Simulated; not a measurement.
# Pd 3d core-level shift and line attenuation between the first and second layers of a Pd(111) slab

The Pd 3d photoemission line of a (111) face is a sum of lines from different layers. To separate them, one needs their spacing in energy and their relative strength. We ask how much of the spacing is already present in the ground-state potential, how much the screening of the core hole adds, and how much weaker the deeper line is.

The slab has five layers with one atom per layer in the cell. The deeper site lies in the second layer, directly below the surface, and is not a bulk atom.

## From the potential to the binding energy

Let χ be a 3d core orbital and Δφ(r) the difference in electrostatic potential between the outer and the deeper site, each measured from its own nucleus. To first order the level shifts by

Δε = −e ∫ |χ(r)|² Δφ(r) d³r

We expand Δφ about the nucleus. The linear term vanishes by parity. Averaged over the filled 3d shell, the quadratic term is ⟨r²⟩∇²Δφ/6, and Poisson's equation gives ∇²Δφ = eΔn_c/ε₀, where Δn_c is the difference in electron density inside the core. Hence

Δε = −eΔφ(0) − e²⟨r²⟩Δn_c/(6ε₀)

The first approximation is to drop the second term because the orbital is compact. The difference in exchange–correlation potential is dropped as well. Both sites share one Fermi level, so the initial-state shift in binding energy is

Δ_i = −Δε = e(φ_o − φ_d)

Photoemission measures a difference of total energies. With μ the Fermi level,

B = E(N − 1, hole screened) + μ − E(N) = (μ − ε) − R

where R is the relaxation energy gained when the other electrons respond to the hole. Between the two sites,

Δ_f = Δ_i − (R_o − R_d)

## From the photon to the mean free path

Energy balance gives the kinetic energy in vacuum, and adding the work function and the Fermi energy gives the energy inside, counted from the bottom of the band:

E_kin = hν − B − Φ

E = E_kin + Φ + E_F

The valence electrons are now treated as a uniform free gas. Filling states up to k_F gives n = k_F³/(3π²), so

E_F = (ħ²/2m₀)(3π²n)^(2/3)

Displacing the gas by u produces a restoring force −ne²u/ε₀ on each electron, so ω_p² = ne²/(ε₀m₀), or

ħω_p = √[8πn (e²/4πε₀)(ħ²/2m₀)]

A plasmon mode of wave vector q has zero-point energy ħω_p/2, half of it in the electric field. In a volume V this fixes the squared coupling to the photoelectron:

|M_q|² = e²ħω_p/(2ε₀q²V)

The golden rule, with the recoil term ħ²q²/2m₀ neglected, gives the emission rate

Γ = (2π/ħ) · V/(2π)³ · ∫ 2πq² dq ∫ d(cos α) |M_q|² δ(ħqv cos α − ħω_p)

The angular integral gives 1/(ħqv), provided that cos α = ω_p/(qv) does not exceed 1. This sets q_min = ω_p/v. What remains is

Γ = (e²/4πε₀)(ω_p/ħv) ∫ dq/q = (e²/4πε₀)(ω_p/ħv) ln(q_c/q_min)

Above q_c ≈ ω_p/v_F the plasmon decays into electron–hole pairs, and the integral is cut there. With 1/λ = Γ/v, e²/4πε₀ = ħ²/(m₀a_B) and E = m₀v²/2,

1/λ = (ħω_p/2a_BE) ln(v/v_F), with v/v_F = √(E/E_F)

An electron from depth z travels z/cos θ to the surface and loses intensity at the rate 1/λ per length, so

I_d/I_o = exp[−(z_d − z_o)/(λ cos θ)]

## The numbers

| quantity | symbol | value | unit | origin |
| --- | --- | --- | --- | --- |
| electrostatic potential at the outer Pd nucleus, from the cell's mean (own nucleus left out) | φ_o | −7245.924 | V | computed [1] |
| the same at the deeper Pd nucleus | φ_d | −7245.613 | V | computed [1] |
| 3d binding energy of the deeper site from the Fermi level, total-energy difference with a screened core hole (centre of gravity) | B_d | 334.769 | eV | computed [1] |
| the same for the outer site | B_o | 334.552 | eV | computed [1] |
| depth of the outer site below the outermost atom | z_o | 0 | Å | from the cell |
| depth of the deeper site | z_d | 2.24 | Å | from the cell |
| work function | Φ | 5.35 | eV | computed [1] |
| valence-electron density (outer electrons over the area times the thickness of the slab plus 2 Å) | n | 0.702 | 1/Å³ | from the cell |
| photon energy | hν | 530 | eV | chosen condition |
| emission angle from the normal | θ | 45 | deg | chosen condition |

[1] Computed: unnamed code, DFT, PBEsol, plane-wave PAW, own files, scalar-relativistic.

Constants: ħ^2/2m_0 = 3.81 eV Å²; e^2/4πε_0 = 14.4 eV Å; a_B = 0.52918 Å.

**Initial-state shift.** A potential difference in volts, times e, is an energy in eV:

Δ_i = (−7245.924) − (−7245.613) = −0.311 eV

The outer atom binds its 3d electrons less strongly. This is the usual sign for a metal with a d band more than half full: the band narrows at the surface, and the local potential rises for electrons to keep the atom nearly neutral.

**Shift with the screened hole.**

Δ_f = 334.552 − 334.769 = −0.217 eV

**Final-state part.**

Δ_f − Δ_i = (−0.217) − (−0.311) = 0.094 eV

**Kinetic energy in vacuum, deeper site.**

E_kin = 530 − 334.769 − 5.35 = 189.9 eV

**Fermi energy of the gas.**

E_F = 3.81 × (3π² × 0.702)^(2/3) = 3.81 × 20.79^(2/3) = 28.8 eV

**Plasma energy.**

ħω_p = √(8π × 0.702 × 14.4 × 3.81) = √(17.64 × 14.4 × 3.81) = 31.1 eV

**Kinetic energy inside.**

E = 189.9 + 5.35 + 28.8 = 224.1 eV

**Mean free path.** The velocity ratio is √(224.1/28.8) = 2.789, and its logarithm is 1.026:

λ = 2 × 0.52918 × 224.1/(31.1 × 1.026) = 7.4 Å

**Relative intensity per atom.**

I_d/I_o = exp[−2.24/(7.4 × 0.7071)] = exp(−2.24/5.233) = 0.65

| step | symbol | value | unit |
| --- | --- | --- | --- |
| initial-state shift, outer less deeper | Δ_i | −0.311 | eV |
| shift with the screened hole | Δ_f | −0.217 | eV |
| final-state part | Δ_f - Δ_i | 0.094 | eV |
| kinetic energy in vacuum, deeper site | E_kin | 189.9 | eV |
| free-electron Fermi energy | E_F | 28.8 | eV |
| plasma energy | ħω_p | 31.1 | eV |
| kinetic energy inside | E | 224.1 | eV |
| mean free path for plasmon loss | λ | 7.4 | Å |
| intensity of the deeper site relative to the outer one, per atom | I_d/I_o | 0.65 | – |

| quantity | by hand | reference | unit | hand value less reference |
| --- | --- | --- | --- | --- |
| initial-state shift, against the total-energy (screened-hole) shift | −0.311 | −0.217 (a) | eV | −0.0940 |

(a) Full calculation, as in [1].

## What the shift contains

The reference is a total-energy calculation with the same functional, not a measurement. The comparison therefore tests the step from the potential to the total energy, not PBEsol against experiment. The ground-state potential gives the right sign but too large a shift, and the total-energy calculation takes back just under a third of it. If the whole difference is read as relaxation, this is weaker at the outer site by 0.094 eV.

Other effects are mixed into that figure, among them the dropped difference in exchange–correlation potential and these two:

- **The repeated hole.** With one atom per layer in the cell, every atom of the ionised layer carries a hole. Six of the nine nearest neighbours of an outer atom are then ionised too, against six of twelve in the second layer, so the interaction between holes cannot cancel fully in the shift. This may be a sizeable part of the 0.094 eV.
- **The finite size of the orbital.** For a 3d radius of roughly 0.2 Å, the dropped density term is about 0.01 eV for each 0.01 electrons/Å³ of difference inside the core. That density difference is not given here, so the size of the term stays open.

## How far to trust the attenuation

The deeper line loses about a third of its intensity per atom, but this estimate has no reference here. Its weak point is the logarithm, which is only about 1: raising the cutoff q_c by a fifth shortens λ by about a seventh. The cutoff is itself doubtful, because the model counts the d electrons as free and so obtains a Fermi energy several times the real occupied band width of Pd.

Electron–hole pairs, which are left out, shorten the path. A path shorter by a fifth would lower the intensity ratio by about a tenth. On a single crystal, elastic scattering from neighbouring atoms can also change the ratio by tens of per cent in either direction, depending on angle and energy.

## The next calculation

The next step is a cell several times wider along the surface, with a single hole in it. Δ_i would stay as it is, since it belongs to the ground state. Any change in Δ_f would then come from the final state alone, and would show how much of the 0.094 eV is due to the repeated hole. A thicker slab would add a truly bulk-like site as the zero of the shift.

For the intensity, the next step is a loss rate from the computed dielectric function of Pd, including electron–hole pairs. It should shorten λ and lower I_d/I_o.

Wall times in the study that this comes from, which may hold more runs than are used here (PBEsol, Pd), all on 4 threads of Arm Neoverse V1, shared host:

| run | atoms | k-mesh | cutoff | wall time |
| --- | --- | --- | --- | --- |
| cell relaxation | 1 | 22×22×22 | 420 eV | 4.1 s |
| relaxation of atoms | 5 | 18×18×1 | 420 eV | 9.2 s |
| SCF, core-level binding energies and fields at the nuclei | 5 | 18×18×1 | 600 eV | 63 s |
